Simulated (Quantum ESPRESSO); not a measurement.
# Fixed-spin-moment curve of VAu4

Aim: the energy of VAu4 as a function of the total spin moment of its primitive cell.

Calculated with Quantum ESPRESSO 7.5; PBEsol; plane waves with GBRV 1.5 PBEsol potentials, no spin-orbit coupling.

**1. The starting structure**

Symmetry: I4/m, No. 87, tetragonal system. The conventional cell has a = 6.491 Å, b = 6.491 Å, c = 4.030 Å, α = 90.00°, β = 90.00°, γ = 90.00°. Nearest to V lie 12 Au at 2.86 to 2.90 Å. Nearest to Au lie 9 Au at 2.83 to 2.98 Å and 3 V at 2.86 to 2.90 Å. Farther neighbours are not listed.

The cell comes from Materials Project 2023-11-01, a database of computed structures, and need not be the stable phase.

**2. The free run**

Input file pw.in:

```
&CONTROL
  calculation = 'scf'
  prefix = 'pwscf'
  outdir = './tmp'
  pseudo_dir = './pseudo'
  disk_io = 'nowf'
/
&SYSTEM
  ibrav = 0
  celldm(1) = 8
  nat = 5
  ntyp = 2
  ecutwfc = 40
  ecutrho = 280
  nbnd = 39
  occupations = 'smearing'
  smearing = 'fd'
  degauss = 0.00367493
  nspin = 2
  starting_magnetization(1) = 0.1154
  starting_magnetization(2) = 0
/
&ELECTRONS
  conv_thr = 1d-08
  electron_maxstep = 150
  mixing_beta = 0.3
/
ATOMIC_SPECIES
V      50.9415 v_pbesol_v1.4.uspp.F.UPF
Au    196.9666 au_pbesol_v1.uspp.F.UPF
CELL_PARAMETERS alat
  -0.7666442138452    0.7666442138452    0.4759813864059
   0.7666442138452   -0.7666442138452    0.4759813864059
   0.7666442138452    0.7666442138452   -0.4759813864059
ATOMIC_POSITIONS crystal
V       0.0000000000    0.0000000000    0.0000000000
Au      0.6034164200    0.2047435500    0.8081599700
Au      0.3965835800    0.7952564500    0.1918400300
Au      0.2047435500    0.3965835800    0.6013271300
Au      0.7952564500    0.6034164200    0.3986728700
K_POINTS automatic
8 8 8 0 0 0
```

The run is started by

```bash
$ OMP_NUM_THREADS=1 mpirun -n 2 pw.x -nk 2 -in pw.in > pw.out
```

The program printed:

```text
Program PWSCF v.7.5 starts

     Message from routine setup:
     using ibrav=0 with symmetry is DISCOURAGED, use correct ibrav instead

     K-points division:     npool     =       2
     Subspace diagonalization in iterative solution of the eigenvalue problem:

     G-vector sticks info
     --------------------
     sticks:   dense  smooth     PW     G-vecs:    dense   smooth      PW
     Sum        1479     841    285                45353    19571    3949

     Using Slab Decomposition

     bravais-lattice index     =            0
     lattice parameter (alat)  =       8.0000  a.u.
     unit-cell volume          =     572.9380 (a.u.)^3
     number of atoms/cell      =            5
     number of atomic types    =            2
     number of electrons       =        57.00
     number of Kohn-Sham states=           39
     kinetic-energy cutoff     =      40.0000  Ry
     charge density cutoff     =     280.0000  Ry
     scf convergence threshold =      1.0E-08
     mixing beta               =       0.3000
     number of iterations used =            8  plain     mixing
     Exchange-correlation= SLA  PW   PSX  PSC
                           (   1   4  10   8   0   0   0)

     celldm(1)=   8.000000  celldm(2)=   0.000000  celldm(3)=   0.000000
     celldm(4)=   0.000000  celldm(5)=   0.000000  celldm(6)=   0.000000

     crystal axes: (cart. coord. in units of alat)
               a(1) = (  -0.766644   0.766644   0.475981 )
               a(2) = (   0.766644  -0.766644   0.475981 )
               a(3) = (   0.766644   0.766644  -0.475981 )

     reciprocal axes: (cart. coord. in units 2 pi/alat)
               b(1) = ( -0.000000  0.652193  1.050461 )
               b(2) = (  0.652193 -0.000000  1.050461 )
               b(3) = (  0.652193  0.652193  0.000000 )

     PseudoPot. # 1 for V  read from file:
     v_pbesol_v1.4.uspp.F.UPF
     Pseudo is Ultrasoft + core correction, Zval = 13.0
     Generated by new atomic code, or converted to UPF format
     Using radial grid of  853 points,  6 beta functions with:
                l(1) =   0
                l(2) =   0
                l(3) =   1
                l(4) =   1
                l(5) =   2
                l(6) =   2
     Q(r) pseudized with  8 coefficients,  rinner =    1.100   1.100   1.100
                                                       1.100   1.100

     PseudoPot. # 2 for Au read from file:
     au_pbesol_v1.uspp.F.UPF
     Pseudo is Ultrasoft + core correction, Zval = 11.0
     Generated by new atomic code, or converted to UPF format
     Using radial grid of  985 points,  7 beta functions with:
                l(1) =   0
                l(2) =   0
                l(3) =   1
                l(4) =   1
                l(5) =   2
                l(6) =   2
                l(7) =   3
     Q(r) pseudized with  6 coefficients,  rinner =    1.900   1.900   1.900
                                                       1.900   1.900   1.900
                                                       1.900

     atomic species   valence    mass     pseudopotential
     V                13.00    50.94150     V ( 1.00)
     Au               11.00   196.96660     Au( 1.00)

     Starting magnetic structure
     atomic species   magnetization
     V               0.115
     Au              0.000

      8 Sym. Ops., with inversion, found

   Cartesian axes

     site n.     atom                  positions (alat units)
         1        V      tau(   1) = (   0.0000000   0.0000000   0.0000000  )
         2        Au     tau(   2) = (   0.3139309   0.9252114  -0.0000000  )
         3        Au     tau(   3) = (   0.4527133  -0.1585672   0.4759814  )
         4        Au     tau(   4) = (   0.6080770   0.3139309  -0.0000000  )
         5        Au     tau(   5) = (   0.1585672   0.4527133   0.4759814  )

     number of k points=    78  Fermi-Dirac smearing, width (Ry)=  0.0037
                       cart. coord. in units 2pi/alat
        k(    1) = (   0.0000000   0.0000000   0.0000000), wk =   0.0019531
        k(    2) = (   0.0815241   0.0815241   0.0000000), wk =   0.0078125
        k(    3) = (   0.1630483   0.1630483   0.0000000), wk =   0.0078125
        k(    4) = (   0.2445724   0.2445724   0.0000000), wk =   0.0078125
        k(    5) = (  -0.3260965  -0.3260965   0.0000000), wk =   0.0039062
        [... 73 further k-points ...]

     Dense  grid:    45353 G-vectors     FFT dimensions: (  54,  54,  54)

     Smooth grid:    19571 G-vectors     FFT dimensions: (  40,  40,  40)

     Generating pointlists ...
     new r_m :   0.2788 (alat units)  2.2300 (a.u.) for type    1
     new r_m :   0.2761 (alat units)  2.2085 (a.u.) for type    2

     Initial potential from superposition of free atoms

     starting charge      56.9984, renormalised to      57.0000

     negative rho (up, down):  3.959E-04 3.133E-04
     Starting wfcs are   46 randomized atomic wfcs

     Self-consistent Calculation

     iteration #  1     ecut=    40.00 Ry     beta= 0.30
     Davidson diagonalization with overlap
     ethr =  1.00E-02,  avg # of iterations =  3.9

     negative rho (up, down):  1.515E-04 3.601E-04

     total energy              =    -602.86993418 Ry
     estimated scf accuracy    <       2.96503990 Ry

     total magnetization       =     2.10 Bohr mag/cell
     absolute magnetization    =     2.22 Bohr mag/cell

     iteration #  2     ecut=    40.00 Ry     beta= 0.30
     Davidson diagonalization with overlap
     ethr =  5.20E-03,  avg # of iterations =  2.1

     negative rho (up, down):  2.422E-04 4.253E-04

     total energy              =    -603.74648936 Ry
     estimated scf accuracy    <       5.55946991 Ry

     total magnetization       =     0.14 Bohr mag/cell
     absolute magnetization    =     0.17 Bohr mag/cell

     iteration #  3     ecut=    40.00 Ry     beta= 0.30
     Davidson diagonalization with overlap
     ethr =  5.20E-03,  avg # of iterations =  1.6

     negative rho (up, down):  2.513E-04 7.133E-04

     total energy              =    -603.80370144 Ry
     estimated scf accuracy    <       0.52049807 Ry

     total magnetization       =     1.22 Bohr mag/cell
     absolute magnetization    =     1.27 Bohr mag/cell

     [... further iterations left out ...]

     iteration # 13     ecut=    40.00 Ry     beta= 0.30
     Davidson diagonalization with overlap
     ethr =  5.32E-09,  avg # of iterations =  1.6

     negative rho (up, down):  0.000E+00 1.211E-03

     total energy              =    -603.98292342 Ry
     estimated scf accuracy    <       0.00000110 Ry

     total magnetization       =     1.92 Bohr mag/cell
     absolute magnetization    =     2.16 Bohr mag/cell

     iteration # 14     ecut=    40.00 Ry     beta= 0.30
     Davidson diagonalization with overlap
     ethr =  1.92E-09,  avg # of iterations =  1.8

     negative rho (up, down):  0.000E+00 1.212E-03

     total energy              =    -603.98292357 Ry
     estimated scf accuracy    <       0.00000011 Ry

     total magnetization       =     1.92 Bohr mag/cell
     absolute magnetization    =     2.16 Bohr mag/cell

     iteration # 15     ecut=    40.00 Ry     beta= 0.30
     Davidson diagonalization with overlap
     ethr =  1.98E-10,  avg # of iterations =  3.0

     negative rho (up, down):  0.000E+00 1.213E-03

     total energy              =    -603.98292363 Ry
     estimated scf accuracy    <       0.00000001 Ry

     total magnetization       =     1.92 Bohr mag/cell
     absolute magnetization    =     2.16 Bohr mag/cell

     iteration # 16     ecut=    40.00 Ry     beta= 0.30
     Davidson diagonalization with overlap
     ethr =  2.20E-11,  avg # of iterations =  2.7

     negative rho (up, down):  0.000E+00 1.213E-03

     Magnetic moment per site  (integrated on atomic sphere of radius R)
     atom   1 (R=0.279)  charge= 11.4850  magn=  1.8257
     atom   2 (R=0.276)  charge=  9.2431  magn= -0.0030
     atom   3 (R=0.276)  charge=  9.2431  magn= -0.0030
     atom   4 (R=0.276)  charge=  9.2431  magn= -0.0030
     atom   5 (R=0.276)  charge=  9.2431  magn= -0.0030

     End of self-consistent calculation

     Number of k-points >= 100: set verbosity='high' to print the bands.

     the Fermi energy is    15.1830 ev

!    total energy              =    -603.98292364 Ry
     estimated scf accuracy    <          6.8E-09 Ry
     smearing contrib. (-TS)   =      -0.00282093 Ry
     internal energy E=F+TS    =    -603.98010271 Ry

     The total energy is F=E-TS. E is the sum of the following terms:
     one-electron contribution =     -18.07672509 Ry
     hartree contribution      =      68.25496697 Ry
     xc contribution           =    -267.20178251 Ry
     ewald contribution        =    -386.95656208 Ry

     total magnetization       =     1.92 Bohr mag/cell
     absolute magnetization    =     2.16 Bohr mag/cell

     convergence has been achieved in  16 iterations

=------------------------------------------------------------------------------=
   JOB DONE.
=------------------------------------------------------------------------------=
```

Run time: 2.9 min. Hardware: 2 MPI ranks of Intel Xeon Platinum 8488C (Sapphire Rapids), shared host; peak memory 0.62 GiB.

Spin moment in the atom's sphere by atom:

```
atom  spin moment in the atom's sphere (μB)
  V1                                   1.83
 Au2                                   0.00
 Au3                                   0.00
 Au4                                   0.00
 Au5                                   0.00
```

This step gave:

- smearing term TS: 0.03838 eV
- magnetization: 1.924 μB
- absolute magnetization: 2.157 μB
- final state: ferromagnetic

**3. Moment fixed at 0 μB**

The two spin channels are filled to separate Fermi energies, so that the total moment meets the target. Half of the up one less the down one is the slope dE/dM.

pw.in, as its differences from that of step 2:

```diff
@@ -14,3 +14,3 @@
   ecutrho = 280
-  nbnd = 39
+  nbnd = 40
   occupations = 'smearing'
@@ -19,4 +19,5 @@
   nspin = 2
-  starting_magnetization(1) = 0.1154
+  starting_magnetization(1) = 0.0058
   starting_magnetization(2) = 0
+  tot_magnetization = 0
 /
```

The program printed:

```text
     [... lines left out ...]
Program PWSCF v.7.5 starts
     [... lines left out ...]
     number of atoms/cell      =            5
     [... lines left out ...]
     number of electrons       =        57.00 (up:  28.50, down:  28.50)
     number of Kohn-Sham states=           40
     kinetic-energy cutoff     =      40.0000  Ry
     charge density cutoff     =     280.0000  Ry
     scf convergence threshold =      1.0E-08
     [... lines left out ...]
      8 Sym. Ops., with inversion, found
     [... lines left out ...]
     number of k points=    78  Fermi-Dirac smearing, width (Ry)=  0.0037
     [... lines left out ...]
     iteration # 20     ecut=    40.00 Ry     beta= 0.30
     [... lines left out ...]
     Magnetic moment per site  (integrated on atomic sphere of radius R)
     atom   1 (R=0.279)  charge= 11.4645  magn=  0.0006
     atom   2 (R=0.276)  charge=  9.2389  magn= -0.0001
     atom   3 (R=0.276)  charge=  9.2389  magn= -0.0001
     atom   4 (R=0.276)  charge=  9.2389  magn= -0.0001
     atom   5 (R=0.276)  charge=  9.2389  magn= -0.0001
     [... lines left out ...]
     the spin up/dw Fermi energies are    15.3702   15.3711 ev
!    total energy              =    -603.96155612 Ry
     estimated scf accuracy    <          6.2E-09 Ry
     smearing contrib. (-TS)   =      -0.00522071 Ry
     [... lines left out ...]
     total magnetization       =    -0.00 Bohr mag/cell
     absolute magnetization    =     0.00 Bohr mag/cell
     convergence has been achieved in  20 iterations
```

Run time: 3.6 min. Hardware: 2 MPI ranks; peak memory 0.67 GiB.

This step gave:

```yaml
magnetization: 0 μB
absolute_magnetization: 0 μB
half_the_difference_of_the_two_fermi_energies: -0.4 meV
largest_moment: 0 μB
```

**4. Moment fixed at 0.433 μB**

pw.in, as its differences from that of step 3:

```diff
@@ -19,5 +19,5 @@
   nspin = 2
-  starting_magnetization(1) = 0.0058
+  starting_magnetization(1) = 0.0333
   starting_magnetization(2) = 0
-  tot_magnetization = 0
+  tot_magnetization = 0.433
 /
```

The program printed:

```text
     [... lines left out ...]
Program PWSCF v.7.5 starts
     [... lines left out ...]
     number of atoms/cell      =            5
     [... lines left out ...]
     number of electrons       =        57.00 (up:  28.72, down:  28.28)
     number of Kohn-Sham states=           40
     kinetic-energy cutoff     =      40.0000  Ry
     charge density cutoff     =     280.0000  Ry
     scf convergence threshold =      1.0E-08
     [... lines left out ...]
      8 Sym. Ops., with inversion, found
     [... lines left out ...]
     number of k points=    78  Fermi-Dirac smearing, width (Ry)=  0.0037
     [... lines left out ...]
     iteration # 18     ecut=    40.00 Ry     beta= 0.30
     [... lines left out ...]
     Magnetic moment per site  (integrated on atomic sphere of radius R)
     atom   1 (R=0.279)  charge= 11.4653  magn=  0.5175
     atom   2 (R=0.276)  charge=  9.2395  magn= -0.0170
     atom   3 (R=0.276)  charge=  9.2395  magn= -0.0170
     atom   4 (R=0.276)  charge=  9.2395  magn= -0.0170
     atom   5 (R=0.276)  charge=  9.2395  magn= -0.0170
     [... lines left out ...]
     the spin up/dw Fermi energies are    15.2289   15.5171 ev
!    total energy              =    -603.96481774 Ry
     estimated scf accuracy    <          9.9E-09 Ry
     smearing contrib. (-TS)   =      -0.00405442 Ry
     [... lines left out ...]
     total magnetization       =     0.43 Bohr mag/cell
     absolute magnetization    =     0.68 Bohr mag/cell
     convergence has been achieved in  18 iterations
```

The job ended after 3.3 min (2 MPI ranks; peak memory 0.66 GiB; 6.7 min of CPU time).

Spin moment in the atom's sphere by atom:

```
atom  spin moment in the atom's sphere (μB)
  V1                                  0.517
 Au2                                 -0.017
 Au3                                 -0.017
 Au4                                 -0.017
 Au5                                 -0.017
```

Numbers from this step:

- magnetization: 0.433 μB
- absolute magnetization: 0.676 μB
- half the difference of the two Fermi energies: -144.1 meV

**5. Moment fixed at 0.866 μB**

pw.in, as its differences from that of step 4:

```diff
@@ -19,5 +19,5 @@
   nspin = 2
-  starting_magnetization(1) = 0.0333
+  starting_magnetization(1) = 0.0666
   starting_magnetization(2) = 0
-  tot_magnetization = 0.433
+  tot_magnetization = 0.866
 /
```

The program printed:

```text
     [... lines left out ...]
Program PWSCF v.7.5 starts
     [... lines left out ...]
     number of atoms/cell      =            5
     [... lines left out ...]
     number of electrons       =        57.00 (up:  28.93, down:  28.07)
     number of Kohn-Sham states=           40
     kinetic-energy cutoff     =      40.0000  Ry
     charge density cutoff     =     280.0000  Ry
     scf convergence threshold =      1.0E-08
     [... lines left out ...]
      8 Sym. Ops., with inversion, found
     [... lines left out ...]
     number of k points=    78  Fermi-Dirac smearing, width (Ry)=  0.0037
     [... lines left out ...]
     iteration # 18     ecut=    40.00 Ry     beta= 0.30
     [... lines left out ...]
     Magnetic moment per site  (integrated on atomic sphere of radius R)
     atom   1 (R=0.279)  charge= 11.4668  magn=  0.9732
     atom   2 (R=0.276)  charge=  9.2399  magn= -0.0242
     atom   3 (R=0.276)  charge=  9.2399  magn= -0.0242
     atom   4 (R=0.276)  charge=  9.2399  magn= -0.0242
     atom   5 (R=0.276)  charge=  9.2399  magn= -0.0242
     [... lines left out ...]
     the spin up/dw Fermi energies are    15.1545   15.5951 ev
!    total energy              =    -603.97071566 Ry
     estimated scf accuracy    <          5.0E-09 Ry
     smearing contrib. (-TS)   =      -0.00345479 Ry
     [... lines left out ...]
     total magnetization       =     0.87 Bohr mag/cell
     absolute magnetization    =     1.21 Bohr mag/cell
     convergence has been achieved in  18 iterations
```

Wall time 3.2 min (2 MPI ranks); peak memory 0.67 GiB; 6.5 min of CPU time.

Read from the output:

```yaml
magnetization: 0.866 μB
absolute_magnetization: 1.21 μB
half_the_difference_of_the_two_fermi_energies: -220.3 meV
largest_moment: 0.9732 μB
```

**6. E(M)**

The runs not shown differ in the target, the start and the number of states alone. The point at 1.92 μB is the free run, entered with slope zero.

Table of energy over the lowest by total spin moment:

```
total spin moment (μB a cell)  energy over the lowest (meV a cell)
                         0.00                                  291
                         0.43                                  246
                         0.87                                  166
                         1.30                                 69.1
                         1.73                                 8.50
                         1.92                                    0
                         2.16                                 9.28
                         2.60                                 69.9
```

Table of dE/dM by total spin moment:

```
total spin moment (μB a cell)  dE/dM (meV/μB)
                         0.00          -0.435
                         0.43            -144
                         0.87            -220
                         1.30            -191
                         1.73           -87.3
                         1.92               0
                         2.16            73.6
                         2.60             203
```

Largest site moment against total spin moment:

```
total spin moment (μB a cell)  largest site moment (μB)
                         0.00                    6.3e-4
                         0.43                     0.518
                         0.87                     0.973
                         1.30                      1.37
                         1.73                      1.70
                         1.92                      1.83
                         2.16                      1.97
                         2.60                      2.20
```

**7. Summary of results**

| Quantity | Value |
| --- | --- |
| moment of the free run | 1.92 μB a cell |
| energy at zero total moment | 291 meV a cell over the lowest |
| ΔE/ΔM² from the lowest point to 2.16 and to 1.73 μB | 161 and 231 meV/μB² |

**Reading.** At zero total moment the site moments vanish, so the 291 meV a cell is the energy of forming them. The points show one minimum alone. The cell holds one seeded atom, so opposed orders, which may lie lower, cannot form in it.

[Logs and program files are shortened in this print: banners, set-up blocks, solver, clock and traceback lines can be left out without a mark of their own.]

[Logs are printed without paths, hosts, clocks, repeated set-up lines and the standing remarks that a program may print on its own settings, such as how far it seeks lower states.]

[Hosts, paths, dates, database ids (printed as entryN), source tags and the programs' standing remarks are cut or masked in the printed files.]

[Where a cell is said to come from a database of computed structures, the database is the Materials Project.]
